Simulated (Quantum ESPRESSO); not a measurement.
## BaZrO3 (Pm-3m): modes at Γ and the response to a field

Which modes does BaZrO3 (Pm-3m) have at the zone centre?

Main program and level: Quantum ESPRESSO 7.5; DFT LDA, scalar-relativistic, plane waves, PseudoDojo norm-conserving pseudopotentials.

**Measured values to reproduce.**

“Excitation-Dependent Photoluminescence of BaZrO3:Eu3+ Crystals” (2022, pmc:9457899) reports for BaZrO3, cubic perovskite, by XRD Rietveld refinement (undoped submicron crystals from molten salt synthesis): lattice constant a (a, undoped) 4.1947 ± 0.0002 Å [submicron molten-salt powder; measurement temperature not stated].

“Broadband dielectric spectroscopy of Ba(Zr,Ti)O3: dynamics of relaxors and diffuse ferroelectrics” (2013, arxiv:1312.3131) quotes from earlier work for BaZrO3, cubic perovskite (ceramic, earlier study, 300 K): static dielectric constant (static permittivity) about 36 [polycrystalline ceramic; value quoted from the authors' earlier paper].

For BaZrO3, cubic perovskite (polycrystalline, earlier work), “Lattice dynamics and Raman spectrum of BaZrO3 single crystals” (2019, arxiv:1907.02008) quotes earlier work: infrared mode (TO1 at Gamma, T1u) 116 cm⁻¹ [Literature IR value quoted for comparison; temperature and sample not stated in passage]; infrared mode (TO2 at Gamma, T1u) 214 cm⁻¹ [Literature IR value quoted for comparison; temperature and sample not stated in passage]; infrared mode (TO3 at Gamma, T1u) 520 cm⁻¹ [Literature IR value quoted for comparison; temperature and sample not stated in passage].

### 1. The starting structure

The structure is cubic, space group Pm-3m (No. 221). Conventional cell: a = 4.191 Å, b = 4.191 Å, c = 4.191 Å, α = 90.00°, β = 90.00°, γ = 90.00°. Nearest to Ba lie 12 O at 2.96 Å. Zr has 6 O at 2.10 Å nearest. Nearest to O lie 2 Zr at 2.10 Å and 4 Ba at 2.96 Å. Farther neighbours and most contacts between anions are not listed.

### 2. A probe with smearing

A cheap run with smearing and empty bands tells whether the crystal has a gap, which decides between fixed occupations and smearing later on.

probe.in

```
&control
   calculation = 'scf'
   prefix = 'x'
   outdir = './tmp'
   pseudo_dir = './pseudo'
   tprnfor = .true.
   tstress = .true.
   verbosity = 'high'
/
&system
   ibrav = 0
   nat = 5
   ntyp = 3
   ecutwfc = 84.0
   occupations = 'smearing'
   smearing = 'gaussian'
   degauss = 0.01
/
&electrons
   conv_thr = 1.0d-07
   mixing_beta = 0.7
   electron_maxstep = 100
/
ATOMIC_SPECIES
 Ba    137.3270  Ba.upf
 Zr     91.2240  Zr.upf
 O      15.9990  O.upf
CELL_PARAMETERS angstrom
     4.191340000    0.000000000    0.000000000
     0.000000000    4.191340000    0.000000000
     0.000000000    0.000000000    4.191340000
ATOMIC_POSITIONS crystal
 Ba     0.000000000   0.000000000   0.000000000
 Zr     0.500000000   0.500000000   0.500000000
 O      0.000000000   0.500000000   0.500000000
 O      0.500000000   0.000000000   0.500000000
 O      0.500000000   0.500000000   0.000000000
K_POINTS automatic
 4 4 4 0 0 0
```

Run with:

```
$ OMP_NUM_THREADS=1 mpirun -n 4 pw.x -nk 4 -in probe.in > probe.out
```

Output:

```text
[banners, grids, parts of the stress and lines that vanish by symmetry left out]
Program PWSCF v.7.5
     Message from routine setup:
     using ibrav=0 with symmetry is DISCOURAGED, use correct ibrav instead
[...]
kinetic-energy cutoff     =      84.0000  Ry
     charge density cutoff     =     336.0000  Ry
     scf convergence threshold =      1.0E-07
[...]
Exchange-correlation= SLA  PW   NOGX NOGC
                           (   1   4   0   0   0   0   0)
[...]
48 Sym. Ops., with inversion, found
[...]
(     0          1          0      )
                  (     0          0          1      )
[...]
(  0.0000000  1.0000000  0.0000000 )
                  (  0.0000000  0.0000000  1.0000000 )
[...]
(     0         -1          0      )
                  (     0          0          1      )
[...]
( -1.0000000  0.0000000  0.0000000 )
                  (  0.0000000  1.0000000  0.0000000 )
[...]
number of k points=    10  Gaussian smearing, width (Ry)=  0.0100
[...]
End of self-consistent calculation
[...]
the Fermi energy is    11.0385 ev
!    total energy              =    -257.52446475 Ry
[...]
convergence has been achieved in  10 iterations
[...]
atom    1 type  1   force =     0.00000000    0.00000000    0.00000000
     atom    2 type  2   force =     0.00000000    0.00000000    0.00000000
     atom    3 type  3   force =     0.00000000    0.00000000    0.00000000
     atom    4 type  3   force =     0.00000000    0.00000000    0.00000000
     atom    5 type  3   force =     0.00000000    0.00000000    0.00000000
[...]
Total force =     0.000000     Total SCF correction =     0.000000
[...]
total   stress  (Ry/bohr**3)                   (kbar)     P=      -49.18
[...]
XML data file, charge density, pseudopotentials, collected wavefunctions

   JOB DONE.
```

It took 11 s on 4 MPI ranks of Intel Xeon Platinum 8259CL at 2.50GHz (Skylake/Cascade Lake), shared host; 43 s of CPU time.

Numbers from this step:

| Quantity | Value |
| --- | --- |
| volume per atom | 14.73 Å³ |
| pressure | -4.918 GPa |
| gap on the k-mesh | 3.104 eV |

A gap of 3.1 eV opens on this mesh, so the crystal is taken as an insulator; the start stands at -4.9 GPa.

### 3. Relaxation

The relaxation runs at a cutoff a fifth above that of the response, since stress converges more slowly with the basis than frequencies do. Forces and stress are brought to rest with tight thresholds.

relax.in

```
&control
   calculation = 'vc-relax'
   prefix = 'x'
   outdir = './tmp'
   pseudo_dir = './pseudo'
   tprnfor = .true.
   tstress = .true.
   forc_conv_thr = 2.0d-05
   etot_conv_thr = 1.0d-07
   nstep = 40
/
&system
   ibrav = 0
   nat = 5
   ntyp = 3
   ecutwfc = 101
   occupations = 'fixed'
   nbnd = 22
/
&electrons
   conv_thr = 1.0d-11
   mixing_beta = 0.7
   electron_maxstep = 100
/
&ions
/
&cell
   press_conv_thr = 0.2
/
ATOMIC_SPECIES
 Ba    137.3270  Ba.upf
 Zr     91.2240  Zr.upf
 O      15.9990  O.upf
CELL_PARAMETERS angstrom
     4.191340000    0.000000000    0.000000000
     0.000000000    4.191340000    0.000000000
     0.000000000    0.000000000    4.191340000
ATOMIC_POSITIONS crystal
 Ba     0.000000000   0.000000000   0.000000000
 Zr     0.500000000   0.500000000   0.500000000
 O      0.000000000   0.500000000   0.500000000
 O      0.500000000   0.000000000   0.500000000
 O      0.500000000   0.500000000   0.000000000
K_POINTS automatic
 6 6 6 0 0 0
```

Run with:

```
$ OMP_NUM_THREADS=1 mpirun -n 4 pw.x -nk 4 -in relax.in > relax.out
```

Output:

```text
[banners, grids, parts of the stress and lines that vanish by symmetry left out]
[banner, memory and clock lines left out]
Program PWSCF v.7.5

[...]
kinetic-energy cutoff     =     101.0000  Ry
     charge density cutoff     =     404.0000  Ry
     scf convergence threshold =      1.0E-11
[...]
energy convergence thresh.=      1.0E-07
     force convergence thresh. =      2.0E-05
     press convergence thresh. =      2.0E-01
     Exchange-correlation= SLA  PW   NOGX NOGC
                           (   1   4   0   0   0   0   0)
[...]
48 Sym. Ops., with inversion, found
[...]
number of k points=    20
[...]
End of self-consistent calculation
[...]
highest occupied, lowest unoccupied level (ev):     9.5476   12.6578
!    total energy              =    -257.52526315 Ry
[...]
convergence has been achieved in  14 iterations
[...]
atom    1 type  1   force =     0.00000000    0.00000000    0.00000000
     atom    2 type  2   force =     0.00000000    0.00000000    0.00000000
     atom    3 type  3   force =     0.00000000    0.00000000    0.00000000
     atom    4 type  3   force =     0.00000000    0.00000000    0.00000000
     atom    5 type  3   force =     0.00000000    0.00000000    0.00000000
     Total force =     0.000000     Total SCF correction =     0.000000
[...]
total   stress  (Ry/bohr**3)                   (kbar)     P=      -49.11
[...]
number of bfgs steps    =   0
[...]
CELL_PARAMETERS (angstrom)
[...]
ATOMIC_POSITIONS (crystal)
Ba               0.0000000000        0.0000000000        0.0000000000
Zr               0.5000000000        0.5000000000        0.5000000000
O                0.0000000000        0.5000000000        0.5000000000
O                0.5000000000        0.0000000000        0.5000000000
[...]
New effective cutoffs (rho, wfc):  410.20  102.69
[...]
End of self-consistent calculation
[...]
highest occupied, lowest unoccupied level (ev):     9.8860   13.0489
!    total energy              =    -257.52771401 Ry
[...]
convergence has been achieved in   9 iterations
[...]
atom    1 type  1   force =     0.00000000    0.00000000    0.00000000
     atom    2 type  2   force =     0.00000000    0.00000000    0.00000000
     atom    3 type  3   force =     0.00000000    0.00000000    0.00000000
     atom    4 type  3   force =     0.00000000    0.00000000    0.00000000
     atom    5 type  3   force =     0.00000000    0.00000000    0.00000000
     Total force =     0.000000     Total SCF correction =     0.000000
[...]
total   stress  (Ry/bohr**3)                   (kbar)     P=       -8.39
[...]
number of bfgs steps    =   1
[...]
CELL_PARAMETERS (angstrom)
[...]
ATOMIC_POSITIONS (crystal)
[...]
New effective cutoffs (rho, wfc):  411.60  103.04
[...]
End of self-consistent calculation
[...]
highest occupied, lowest unoccupied level (ev):     9.9557   13.1291
!    total energy              =    -257.52778100 Ry
[...]
convergence has been achieved in  10 iterations
[...]
atom    1 type  1   force =     0.00000000    0.00000000    0.00000000
     atom    2 type  2   force =     0.00000000    0.00000000    0.00000000
     atom    3 type  3   force =     0.00000000    0.00000000    0.00000000
     atom    4 type  3   force =     0.00000000    0.00000000    0.00000000
[...]
Total force =     0.000000     Total SCF correction =     0.000000
[...]
total   stress  (Ry/bohr**3)                   (kbar)     P=        0.45
[...]
number of bfgs steps    =   2
[...]
CELL_PARAMETERS (angstrom)
[...]
ATOMIC_POSITIONS (crystal)
[...]
New effective cutoffs (rho, wfc):  411.53  103.02
[...]
End of self-consistent calculation
[...]
highest occupied, lowest unoccupied level (ev):     9.9521   13.1250
!    total energy              =    -257.52778118 Ry
[...]
convergence has been achieved in   6 iterations
[...]
Total force =     0.000000     Total SCF correction =     0.000000
[...]
total   stress  (Ry/bohr**3)                   (kbar)     P=       -0.00
[...]
number of bfgs steps    =   3
[...]
small trust_radius: resetting bfgs history
[...]
CELL_PARAMETERS (angstrom)
[...]
ATOMIC_POSITIONS (crystal)
[...]
New effective cutoffs (rho, wfc):  411.53  103.02
[...]
End of self-consistent calculation
[...]
highest occupied, lowest unoccupied level (ev):     9.9522   13.1250
!    total energy              =    -257.52778118 Ry
[...]
convergence has been achieved in   3 iterations
[...]
atom    3 type  3   force =     0.00000000    0.00000000    0.00000000
     atom    4 type  3   force =     0.00000000    0.00000000    0.00000000
     atom    5 type  3   force =     0.00000000    0.00000000    0.00000000
     Total force =     0.000000     Total SCF correction =     0.000000
[...]
total   stress  (Ry/bohr**3)                   (kbar)     P=       -0.00
[...]
bfgs converged in   5 scf cycles and   4 bfgs steps
[...]
End of BFGS Geometry Optimization
     Final enthalpy           =    -257.5277811845 Ry
     File ./tmp/x.bfgs deleted, as requested
[...]
CELL_PARAMETERS (angstrom)
[...]
ATOMIC_POSITIONS (crystal)
[...]
O                0.5000000000        0.0000000000        0.5000000000
O                0.5000000000        0.5000000000        0.0000000000
[...]
Final scf calculation at the relaxed structure.
[...]
kinetic-energy cutoff     =     101.0000  Ry
     charge density cutoff     =     404.0000  Ry
     scf convergence threshold =      1.0E-13
[...]
press convergence thresh. =      2.0E-01
     Exchange-correlation= SLA  PW   NOGX NOGC
                           (   1   4   0   0   0   0   0)
[...]
48 Sym. Ops., with inversion, found
[...]
number of k points=    20
[...]
End of self-consistent calculation
[...]
highest occupied, lowest unoccupied level (ev):     9.9522   13.1250
!    total energy              =    -257.52777711 Ry
[...]
convergence has been achieved in  18 iterations
[...]
atom    1 type  1   force =     0.00000000    0.00000000    0.00000000
     atom    2 type  2   force =     0.00000000    0.00000000    0.00000000
     atom    3 type  3   force =     0.00000000    0.00000000    0.00000000
     atom    4 type  3   force =     0.00000000    0.00000000    0.00000000
     atom    5 type  3   force =     0.00000000    0.00000000    0.00000000
     Total force =     0.000000     Total SCF correction =     0.000000
[...]
total   stress  (Ry/bohr**3)                   (kbar)     P=        0.00
[...]
XML data file, charge density, pseudopotentials, collected wavefunctions
```

Wall time 1.8 min (4 MPI ranks); 7.3 min of CPU time.

The steps of the relaxation:

| step | energy less that of the first step (eV) | largest force (eV/Å) | pressure (GPa) | volume (Å³) |
| --- | --- | --- | --- | --- |
| 1 | 0.0000 | 0.0000 | -4.91 | 73.63 |
| 2 | -0.0333 | 0.0000 | -0.84 | 71.80 |
| 3 | -0.0343 | 0.0000 | 0.04 | 71.44 |
| 4 | -0.0343 | 0.0000 | 0.00 | 71.46 |
| 5 | -0.0343 | 0.0000 | 0.00 | 71.46 |
| 6 | -0.0342 | 0.0000 | 0.00 | 71.46 |

| conventional cell, symmetrised | before | after | change |
| --- | --- | --- | --- |
| a (Å) | 4.191 | 4.150 | -1.0 % |
| b (Å) | 4.191 | 4.150 | -1.0 % |
| c (Å) | 4.191 | 4.150 | -1.0 % |
| volume (Å³/atom) | 14.73 | 14.29 | -3.0 % |

Final coordinates:

```xyz
5
Lattice="4.1496 0.0000 0.0000 0.0000 4.1496 0.0000 0.0000 0.0000 4.1496" Properties=species:S:1:pos:R:3 pbc="T T T"
Ba    0.0000    0.0000    0.0000
Zr    2.0748    2.0748    2.0748
O     0.0000    2.0748    2.0748
O     2.0748    0.0000    2.0748
O     2.0748    2.0748    0.0000
```

The last row of the table of steps is pw.x's closing run on a basis chosen anew for the final cell, so its energy can jump.

This step gave:

| Property | Result |
| --- | --- |
| volume per atom | 14.29 Å³ |
| pressure | 0 GPa |
| gap on the k-mesh | 3.173 eV |

The volume changes by -3.0 % from the cell with which this run began.

### 4. Self-consistent run for the response

Perturbation theory inherits every error of the wavefunctions, so the threshold is set near the limit of the arithmetic. With a gap, occupations are fixed, which also allows the response to an electric field.

scf.in

```
&control
   calculation = 'scf'
   prefix = 'x'
   outdir = './tmp'
   pseudo_dir = './pseudo'
   tprnfor = .true.
   tstress = .true.
/
&system
   ibrav = 0
   nat = 5
   ntyp = 3
   ecutwfc = 84.0
   occupations = 'fixed'
   nbnd = 22
/
&electrons
   conv_thr = 1.0d-12
   mixing_beta = 0.7
   electron_maxstep = 100
/
ATOMIC_SPECIES
 Ba    137.3270  Ba.upf
 Zr     91.2240  Zr.upf
 O      15.9990  O.upf
CELL_PARAMETERS angstrom
     4.149645167    0.000000000    0.000000000
     0.000000000    4.149645167    0.000000000
     0.000000000    0.000000000    4.149645167
ATOMIC_POSITIONS crystal
 Ba     0.000000000   0.000000000   0.000000000
 Zr     0.500000000   0.500000000   0.500000000
 O      0.000000000   0.500000000   0.500000000
 O      0.500000000   0.000000000   0.500000000
 O      0.500000000   0.500000000   0.000000000
K_POINTS automatic
 8 8 8 0 0 0
```

Run with:

```
$ OMP_NUM_THREADS=1 mpirun -n 4 pw.x -nk 4 -in scf.in > scf.out
```

Output:

```text
[banners, grids, parts of the stress and lines that vanish by symmetry left out]
[banner, memory and clock lines left out]
Program PWSCF v.7.5

[...]
kinetic-energy cutoff     =      84.0000  Ry
     charge density cutoff     =     336.0000  Ry
     scf convergence threshold =      1.0E-12
[...]
Exchange-correlation= SLA  PW   NOGX NOGC
                           (   1   4   0   0   0   0   0)
[...]
48 Sym. Ops., with inversion, found
[...]
number of k points=    35
[...]
End of self-consistent calculation
[...]
highest occupied, lowest unoccupied level (ev):     9.9520   13.1252
!    total energy              =    -257.52773914 Ry
[...]
convergence has been achieved in  17 iterations
[...]
atom    1 type  1   force =     0.00000000    0.00000000    0.00000000
     atom    2 type  2   force =     0.00000000    0.00000000    0.00000000
     atom    3 type  3   force =     0.00000000    0.00000000    0.00000000
     atom    4 type  3   force =     0.00000000    0.00000000    0.00000000
     atom    5 type  3   force =     0.00000000    0.00000000    0.00000000
     Total force =     0.000000     Total SCF correction =     0.000000
[...]
total   stress  (Ry/bohr**3)                   (kbar)     P=       -0.30
[...]
XML data file, charge density, pseudopotentials, collected wavefunctions
```

It took 37 s on 4 MPI ranks.

Numbers from this step:

```yaml
pressure: -0.03 GPa
```

The cell stands at -0.03 GPa, close enough for phonons.

[end of part 1 of 7]

[Host names and launcher messages were left out of these logs when they were recorded.]

[Logs are printed without paths, hosts, clocks, repeated set-up lines and the standing remarks that a program may print on its own settings, such as how far it seeks lower states.]

[Hosts, paths, dates, database ids (printed as entryN), source tags and the programs' standing remarks are cut or masked in the printed files.]
